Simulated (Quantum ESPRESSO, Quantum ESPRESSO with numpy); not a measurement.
## AlAs: pressure against V/V0, fitted and tested on a withheld row

System: AlAs, 1 Al and 1 As in the cell, space group F-43m. Cell as run: a = 4.016, b = 4.016, c = 4.016 Å, angles 60.0, 60.0, 60.0°, 2 atoms. From the study “AlAs: band edges against volume”.

Method: DFT PBEsol, scalar-relativistic, plane waves, GBRV ultrasoft pseudopotentials (Quantum ESPRESSO 7.5). Settings shared by all rows: cutoff 40 Ry, 6×6×6 k-mesh. A parabola through the 5 volumes nearest rest with the conduction minimum at X gives dE_g/dlnV = 1.72 eV at V/V0 = 1, and the pressures give a bulk modulus of 73 GPa there, so the gap moves by -24 meV/GPa. Semilocal functionals usually give gaps that are too small, and light masses that are too light along with them. Spin–orbit coupling is left out, which can shift and split bands of the heavier elements.

Symmetry fixes shape and sites; hole masses are thermal values and scatter by a few per cent.

The table, with one value held back:

```
V/V0  pressure (GPa)
0.88           12.14
0.91               ?
0.94            5.12
0.96            3.23
0.98            1.53
   1            0.00
1.02           -1.38
1.04           -2.61
1.06           -3.73
```

Fit the rows given and predict the pressure at V/V0 = 0.91.

**Law.** The bulk modulus is B = −dP/d ln V, and it changes with volume, so the pressure is fitted as a parabola in u = ln(V/0.98). In symbols, P = c0 + c1 u + c2 u², with pressure in GPa.

**Fit.** Least squares on 8 rows gives c0 = 1.5227, c1 = -80.0126 and c2 = 171.867.

```
V/V0          u  computed     fit  computed − fit
0.88   -0.10763     12.14  12.125           0.015
0.94  -0.041673      5.12   5.156          -0.036
0.96  -0.020619      3.23   3.246          -0.016
0.98          0      1.53   1.523           0.007
   1   0.020203      0.00  -0.024           0.024
1.02   0.040005     -1.38  -1.403           0.023
1.04   0.059423     -2.61  -2.625           0.015
1.06   0.078472     -3.73  -3.698          -0.032
```

At V = 0.98, where u = 0, the slope gives B = −dP/d ln V = 80 GPa. The fit crosses zero pressure at u = 0.0199, V = 0.9997.

**Prediction.** At V/V0 = 0.91, u = -0.074108, so the law predicts 8.396 GPa. The computed value is 8.35 GPa, 0.046 below the prediction (0.5 % of it). The row lies between fitted rows, so this is an interpolation. The miss is 2 times the rms residual of the fit, 0.023.

Measured cost of this study's runs, whether or not they are used above (Quantum ESPRESSO's pw.x, PBEsol, AlAs, 2 atoms, cutoff 40 Ry), all on 3 MPI ranks of Intel Xeon at 2.80GHz (Skylake/Cascade Lake), shared host:

| run | k-mesh | dense mesh | runs | wall time |
| --- | --- | --- | --- | --- |
| SCF | 6×6×6 | – | 11 | 3.6 to 5 s each |
| cell relaxation | 6×6×6 | – | 1 | 14 s |
| states at fixed density | 14×14×14 | 14×14×14 | 7 | 8.8 to 12 s each |
| bands at fixed density | – | – | 18 | 5.2 to 24 s each |
| states at fixed density | 16×16×16 | 16×16×16 | 2 | 13 to 14 s each |

Each time is that of one step. Some steps read the files of earlier runs, which need not all be listed here.

[Launcher and loader lines and one remark on files are left out of these logs.]

[Logs are printed without paths, hosts, clocks, repeated set-up lines and the standing remarks that a program may print on its own settings, such as how far it seeks lower states.]

[Hosts, paths, dates, database ids (printed as entryN), source tags and the programs' standing remarks are cut or masked in the printed files.]
